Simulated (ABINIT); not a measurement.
An input for ABINIT 10.8.3 (CsSnBr3 (Pm-3m)):

```
acell 3*1.0 Angstrom
rprim 
  5.839005610000 0.000000000000 0.000000000000
  0.000000000000 5.839005610000 0.000000000000
  0.000000000000 0.000000000000 5.839005610000
ntypat 3
znucl 55 50 35
natom 5
typat 1 2 3 3 3
xred 
  0.000000000000 0.000000000000 0.000000000000
  0.500000000000 0.500000000000 0.500000000000
  0.500000000000 0.000000000000 0.500000000000
  0.500000000000 0.500000000000 0.000000000000
  0.000000000000 0.500000000000 0.500000000000
pp_dirpath "pseudos"
pseudos "Cs.upf, Sn.upf, Br.upf"
ecut 38
ngkpt 2 2 2
nshiftk 1
shiftk 0 0 0
kptopt 1
chksymbreak 0
istwfk *1
occopt 1
irdwfk 1
optdriver 4
nband 191
gwcalctyp 27
ecutsigx 38
symsigma 0
nkptgw 4
kptgw 
  0.0000000000 0.0000000000 0.0000000000
  0.5000000000 0.0000000000 0.0000000000
  0.5000000000 0.5000000000 0.0000000000
  0.5000000000 0.5000000000 0.5000000000
bdgw 
  29 71
  29 71
  29 71
  29 71
ecuteps 4
irdscr 1
irdqps 1
rhoqpmix 0.3
indata_prefix "in"
outdata_prefix "out"
tmpdata_prefix "tmp"
```

```sh
OMP_NUM_THREADS=1 mpirun -n 8 abinit run.abi > log
```

Question: How long will it take on 8 MPI ranks of Intel Xeon Platinum 8488C (Sapphire Rapids), shared host, and how much memory?

It took 94 s; on shared hardware allow 47 s to 3.1 min. Peak host memory was 9.5 GiB.

[Paths, hosts, dates, memory and timing lines, banners, echoed tables and standing remarks are left out of the program output.]

[Logs are printed without paths, hosts, clocks, repeated set-up lines and the standing remarks that a program may print on its own settings, such as how far it seeks lower states.]

[Runs of the session that timed out or met a known fault of the program may be left out.]

[Hosts, paths, dates, database ids (printed as entryN), source tags and the programs' standing remarks are cut or masked in the printed files.]

[G0W0 gaps are taken among the corrected bands and points alone; a level outside them can change the order at an edge.]

[Where the unnamed code stands beside ABINIT at settings called matched, ABINIT's density can come from a denser mesh and the files from another edition; pairs whose starting gaps differed by over 0.03 eV were left out, so agreement reads better than it is.]
